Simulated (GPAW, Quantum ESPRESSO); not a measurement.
# Near-edge structure at the Cu K edge of Cu2S (Fm-3m), part 3 of 4

Do two independent programs agree on the Cu K edge of Cu2S (Fm-3m)? The same cell and functional are run with XSpectra and with GPAW.

Quantum ESPRESSO 7.5 and GPAW 26.7.0; core-hole supercells, plane-wave PAW LDA.

So far. Step 7 (Spectrum with XCH, Cu atom 1 (Quantum ESPRESSO)): The total-energy difference is 8996.28 eV. One term is added: -29.79 eV, since the hole is spin-paired here and a spin-polarised one costs that much less in the free atom (computed apart). The photon energy is then 8966.49 eV. The tabulated edge of the element is 8979 eV. The functional leaves an error in such absolute values: in the free atom LDA prices this hole 18.3 eV below PBE (computed apart), and PBE is itself good to a few eV.

## 9. Ground state of the crystal (GPAW)

Level of this step: plane-wave PAW DFT, LDA, self-consistent field (GPAW).

The second program starts from its own ground state, on the same cell and functional.

Input file scf.py:

```python
import numpy as np
from ase import Atoms
from ase.parallel import parprint, paropen
from gpaw import GPAW, PW, FermiDirac, Mixer, MixerDif, setup_paths
from gpaw.test import gen
setup_paths.insert(0, '.')
gen('Cu', name='nch1s', xcname='LDA', corehole=(1, 0, 0), write_xml=True)
from gpaw.mpi import world
world.barrier()

atoms = Atoms('Cu2S',
    cell=[[0, 2.776478, 2.776478],
     [2.776478, 0, 2.776478],
     [2.776478, 2.776478, 0]],
    scaled_positions=[[0.25, 0.25, 0.25],
     [0.75, 0.75, 0.75],
     [0, 0, 0]],
    pbc=True)
atoms.calc = calc = GPAW(legacy_gpaw=True, mode=PW(500, force_complex_dtype=True), xc='LDA', setups={0: 'nch1s'},
    kpts={'size': (8, 8, 8), 'gamma': True}, occupations=FermiDirac(0.05),
    charge=0, mixer=Mixer(0.1, 5, 50), maxiter=150,
    convergence={'density': 0.0001, 'eigenstates': 1e-6}, txt='scf.txt')
energy = atoms.get_potential_energy() + calc.get_reference_energy()
ef = calc.get_fermi_level()
out = dict(energy=energy, fermi=ef, forces=atoms.get_forces().tolist())
parprint(f'all-electron energy {energy:.4f} eV, Fermi level {ef:.4f} eV')
ev = np.array([[calc.get_eigenvalues(k, s) for k in range(len(calc.get_ibz_k_points()))] for s in range(calc.get_number_of_spins())])
out['homo'], out['lumo'], out['counts'] = ev[ev < ef].max(), ev[ev > ef].min(), sorted(set((ev < ef).sum((0, 2)).tolist()))
out['filled'] = (ev[:, 0] < ef).sum(1).tolist()
import json
with paropen('out.json', 'w') as f:
    json.dump(out, f)
```

Started as:

```console
$ OMP_NUM_THREADS=1 mpirun -n 4 gpaw python scf.py
```

Numbers of over 12 decimals in the logs are rounded to 6 here.

The log of the run:

```text
Input parameters:
  convergence: {density: 0.0001,
                eigenstates: 1e-06}
  kpts: {gamma: True,
         size: (8, 8, 8)}
  maxiter: 150
  mixer: {backend: pulay,
          beta: 0.1,
          method: separate,
          nmaxold: 5,
          weight: 50}
  mode: {ecut: 500.0,
         force_complex_dtype: True,
         name: pw}
  occupations: {fixmagmom: False,
                name: fermi-dirac,
[...]
*s    :     0.821514
4p(0) :    -0.028757     1.001617
*p    :     0.971243
3d(10):    -0.195673     0.277238
*d    :     0.804327
--------------------------------

Diagonalizing with gridspacing h=0.050

state   all-electron     PAW
-------------------------------
4s:      -0.178486    -0.178572
4p:      -0.028757    -0.028678
3d:      -0.195673    -0.196155
*f:                    0.071609
-------------------------------
all-electron energy -100740.9730 eV, Fermi level 7.5654 eV
[key lines of the parts left out:]
Converged after 13 iterations.
Dipole moment: (0.000000, 0.000000, 0.000000) |e|*Ang
Free energy:    -14.195580
Fermi level: 7.56541
```

The mesh shows no gap, so the system is treated as a metal and the core electron is put at the Fermi level (neutral cell).

## 10. Spectrum without a core hole, Cu atom 1 (GPAW)

This cheap baseline ignores the attraction of the hole: it shows the absorber's empty states as they are in the ground state. The data set with a hole of occupation 0 only carries the core orbital.

Input file xas.py:

```python
import numpy as np
from ase import Atoms
from ase.parallel import parprint, paropen
from gpaw import GPAW, PW, FermiDirac, Mixer, MixerDif, setup_paths
from gpaw.test import gen
setup_paths.insert(0, '.')
gen('Cu', name='nch1s', xcname='LDA', corehole=(1, 0, 0), write_xml=True)
from gpaw.mpi import world
world.barrier()

atoms = Atoms('Cu2S',
    cell=[[0, 2.776478, 2.776478],
     [2.776478, 0, 2.776478],
     [2.776478, 2.776478, 0]],
    scaled_positions=[[0.25, 0.25, 0.25],
     [0.75, 0.75, 0.75],
     [0, 0, 0]],
    pbc=True)
atoms.calc = calc = GPAW(legacy_gpaw=True, mode=PW(500, force_complex_dtype=True), xc='LDA', setups={0: 'nch1s'},
    kpts={'size': (11, 11, 11), 'gamma': True}, occupations=FermiDirac(0.1),
    charge=0, mixer=Mixer(0.1, 5, 50), maxiter=150,
    convergence={'density': 0.0001, 'eigenstates': 1e-6}, txt='scf.txt')
energy = atoms.get_potential_energy() + calc.get_reference_energy()
ef = calc.get_fermi_level()
out = dict(energy=energy, fermi=ef, forces=atoms.get_forces().tolist())
parprint(f'all-electron energy {energy:.4f} eV, Fermi level {ef:.4f} eV')
ev = np.array([[calc.get_eigenvalues(k, s) for k in range(len(calc.get_ibz_k_points()))] for s in range(calc.get_number_of_spins())])
out['homo'], out['lumo'], out['counts'] = ev[ev < ef].max(), ev[ev > ef].min(), sorted(set((ev < ef).sum((0, 2)).tolist()))
out['filled'] = (ev[:, 0] < ef).sum(1).tolist()

from ase.units import Ha
from gpaw.xas import dipole_matrix_elements
nb = int(calc.get_number_of_electrons() / 2) + 29
top = nb
nscf = calc.fixed_density(kpts={'size': (10, 10, 10), 'gamma': True},
    convergence={'eigenstates': 1.0}, txt='nscf.txt')
nscf.diagonalize_full_hamiltonian(nbands=nb)
cell = atoms.cell.array
ops = [cell.T @ U.T @ np.linalg.inv(cell.T) for U in nscf.wfs.kd.symmetry.op_scc]
E = np.arange(-25, 34, 0.1)
fwhm = np.interp(E, [4, 25], [1.55, 3.5])
Y, X, zero, highest = 0, 0, 1e9, 1e9
for spin in range(nscf.get_number_of_spins()):
    wfs = nscf.wfs
    mine = wfs.bd.get_slice()  # this rank's bands
    A = dipole_matrix_elements(wfs.setups[0])
    eps = np.zeros((wfs.kd.nibzkpts, nb))
    d = np.zeros((3, A.shape[1], wfs.kd.nibzkpts, nb), complex)
    for kpt in wfs.kpt_u:
        if kpt.s == spin and 0 in kpt.P_ani:
            eps[kpt.k, mine] = kpt.eps_n * Ha
            d[:, :, kpt.k, mine] = (kpt.weight * wfs.nspins / 2) ** 0.5 * np.inner(A, kpt.P_ani[0])
    world.sum(eps)
    world.sum(d)
    T = np.einsum('amkn,bmkn->abkn', d, d.conj()).real
    T = sum(np.einsum('ai,ijkn,bj->abkn', R, T, R) for R in ops) / len(ops)
    empty = eps > ef
    zero, highest = min(zero, eps[empty].min()), min(highest, eps[:, top - 1].min())
    lines = [(eps, T, empty)] if spin == 0 else lines + [(eps, T, empty)]
for eps, T, empty in lines:
    f = np.einsum('aakn->akn', T).reshape(3, -1)
    x = eps.ravel() - zero
    w = np.interp(x, E, fwhm) / 2.35482
    g = np.exp(-0.5 * ((E[:, None] - x) / w) ** 2) / (w * (2 * np.pi) ** 0.5)
    Y = Y + (f * empty.ravel()) @ g.T
    X = X + (f * ~empty.ravel()) @ g.T
out.update(E=E.round(2).tolist(), xas=Y.tolist(), xes=X.tolist(), zero=zero, valid=highest - zero, nk=len(eps), nb=nb)
for i in range(0, len(E), 10):
    parprint(f'{E[i]:7.2f}', *(f'{v:10.3e}' for v in Y[:, i]))
import json
with paropen('out.json', 'w') as f:
    json.dump(out, f)
```

Started as:

```console
$ OMP_NUM_THREADS=1 mpirun -n 4 gpaw python xas.py
```

The log of the run:

```text
Input parameters:
  convergence: {density: 0.0001,
                eigenstates: 1e-06}
  kpts: {gamma: True,
         size: (11, 11, 11)}
  maxiter: 150
  mixer: {backend: pulay,
          beta: 0.1,
          method: separate,
          nmaxold: 5,
          weight: 50}
  mode: {ecut: 500.0,
         force_complex_dtype: True,
         name: pw}
  occupations: {fixmagmom: False,
                name: fermi-dirac,
[...]
*d    :     0.804327
--------------------------------

Diagonalizing with gridspacing h=0.050

state   all-electron     PAW
-------------------------------
4s:      -0.178486    -0.178572
4p:      -0.028757    -0.028678
3d:      -0.195673    -0.196155
*f:                    0.071609
-------------------------------
all-electron energy -100740.9762 eV, Fermi level 7.6130 eV
[...]
32.00  1.815e-07  1.815e-07  1.815e-07
  33.00  1.722e-07  1.722e-07  1.722e-07
[key lines of the parts left out:]
Converged after 14 iterations.
Dipole moment: (0.000000, 0.000000, 0.000000) |e|*Ang
Free energy:    -14.201109
Fermi level: 7.61300
```

The Cu K spectrum, Cu atom 1, no core hole (energy from the lowest empty level; intensity scaled to a mean of 1 over the first 20 eV):

| E (eV) | intensity |
| --- | --- |
| -2.0 | 0.00 |
| -1.0 | 0.00 |
| 0.0 | 0.04 |
| 1.0 | 0.20 |
| 2.0 | 0.42 |
| 3.0 | 0.60 |
| 4.0 | 1.09 |
| 5.0 | 0.98 |
| 6.0 | 0.74 |
| 7.0 | 0.80 |
| 8.0 | 0.94 |
| 9.0 | 0.94 |
| 10.0 | 1.03 |
| 11.0 | 1.20 |
| 12.0 | 1.32 |
| 13.0 | 1.44 |
| 14.0 | 1.50 |
| 15.0 | 1.56 |
| 16.0 | 1.47 |
| 17.0 | 1.22 |
| 18.0 | 1.00 |
| 19.0 | 0.92 |
| 20.0 | 0.99 |
| 21.0 | 1.09 |
| 22.0 | 1.11 |
| 23.0 | 1.10 |
| 24.0 | 1.12 |
| 25.0 | 1.18 |
| 26.0 | 1.25 |
| 27.0 | 1.27 |
| 28.0 | 1.19 |
| 29.0 | 1.06 |
| 30.0 | 0.99 |
| 31.0 | 1.01 |
| 32.0 | 1.05 |

Main maxima below 30 eV (height): 4.2 eV (1.12), 15.2 eV (1.56) and 26.8 eV (1.28). 

The same matrix elements for filled bands give the Cu K emission of Cu atom 1 (ground-state approximation; energy from the lowest empty level, largest value 1):

```csv
E (eV),emission
-24.00,0.00
-23.25,0.00
-22.50,0.00
-21.75,0.00
-21.00,0.00
-20.25,0.00
-19.50,0.00
-18.75,0.00
-18.00,0.00
-17.25,0.00
-16.50,0.00
-15.75,0.04
-15.00,0.17
-14.25,0.21
-13.50,0.08
-12.75,0.01
-12.00,0.00
-11.25,0.00
-10.50,0.00
-9.75,0.00
-9.00,0.02
-8.25,0.14
-7.50,0.37
-6.75,0.63
-6.00,0.98
-5.25,0.75
-4.50,0.32
-3.75,0.39
-3.00,0.49
-2.25,0.49
-1.50,0.49
-0.75,0.37
0.00,0.14
0.75,0.02
1.50,0.00
2.25,0.00
3.00,0.00
```

Emission maxima: -14.4 eV (0.22), -5.8 eV (1.00) and -1.6 eV (0.49).

## 11. Reference energy of the supercell (GPAW)

Total energies of two programs can't be mixed, so the cell and mesh of GPAW's hole run get a reference energy of their own.

scf.py: that of step 9 with these lines changed.

```diff
@@ -10,12 +10,21 @@
 
-atoms = Atoms('Cu2S',
-    cell=[[0, 2.776478, 2.776478],
-     [2.776478, 0, 2.776478],
-     [2.776478, 2.776478, 0]],
-    scaled_positions=[[0.25, 0.25, 0.25],
-     [0.75, 0.75, 0.75],
-     [0, 0, 0]],
+atoms = Atoms('Cu8S4',
+    cell=[[0, -5.552956, 0],
+     [-5.552956, 0, 0],
+     [0, 0, -5.552956]],
+    scaled_positions=[[0.75, 0.75, 0.75],
+     [0.25, 0.75, 0.25],
+     [0.75, 0.25, 0.25],
+     [0.25, 0.25, 0.75],
+     [0.25, 0.25, 0.25],
+     [0.75, 0.25, 0.75],
+     [0.25, 0.75, 0.75],
+     [0.75, 0.75, 0.25],
+     [0, 0, 0],
+     [0.5, 0, 0.5],
+     [0, 0.5, 0.5],
+     [0.5, 0.5, 0]],
     pbc=True)
 atoms.calc = calc = GPAW(legacy_gpaw=True, mode=PW(500, force_complex_dtype=True), xc='LDA', setups={0: 'nch1s'},
-    kpts={'size': (8, 8, 8), 'gamma': True}, occupations=FermiDirac(0.05),
+    kpts={'size': (5, 5, 5), 'gamma': True}, occupations=FermiDirac(0.1),
     charge=0, mixer=Mixer(0.1, 5, 50), maxiter=150,
```

Started as:

```console
$ OMP_NUM_THREADS=1 mpirun -n 4 gpaw python scf.py
```

The log of the run:

```text
Input parameters:
  convergence: {density: 0.0001,
                eigenstates: 1e-06}
  kpts: {gamma: True,
         size: (5, 5, 5)}
  maxiter: 150
  mixer: {backend: pulay,
          beta: 0.1,
          method: separate,
          nmaxold: 5,
          weight: 50}
  mode: {ecut: 500.0,
         force_complex_dtype: True,
         name: pw}
  occupations: {fixmagmom: False,
                name: fermi-dirac,
[...]
*s    :     0.821514
4p(0) :    -0.028757     1.001617
*p    :     0.971243
3d(10):    -0.195673     0.277238
*d    :     0.804327
--------------------------------

Diagonalizing with gridspacing h=0.050

state   all-electron     PAW
-------------------------------
4s:      -0.178486    -0.178572
4p:      -0.028757    -0.028678
3d:      -0.195673    -0.196155
*f:                    0.071609
-------------------------------
all-electron energy -402963.9032 eV, Fermi level 7.6352 eV
[key lines of the parts left out:]
Converged after 15 iterations.
Dipole moment: (0.000000, 0.000000, 0.000000) |e|*Ang
Free energy:    -56.802249
Fermi level: 7.63520
```

Reference energy: -402963.903 eV with the cores included.

(Continued in part 4 of 4.)

[Banner, clock and machine lines of the logs are left out without a mark of their own.]

[Logs are printed without paths, hosts, clocks, repeated set-up lines and the standing remarks that a program may print on its own settings, such as how far it seeks lower states.]

[Hosts, paths, dates, database ids (printed as entryN), source tags and the programs' standing remarks are cut or masked in the printed files.]

[Lists of maxima count a maximum above −3 eV only where it reaches 4 % of the highest in the window and stands out from its surroundings by 2 % of it (1.5 % where it reaches 55 %); shoulders and weaker maxima are passed over, and of the rest the first, up to two pre-edge ones and the few strongest are named.]
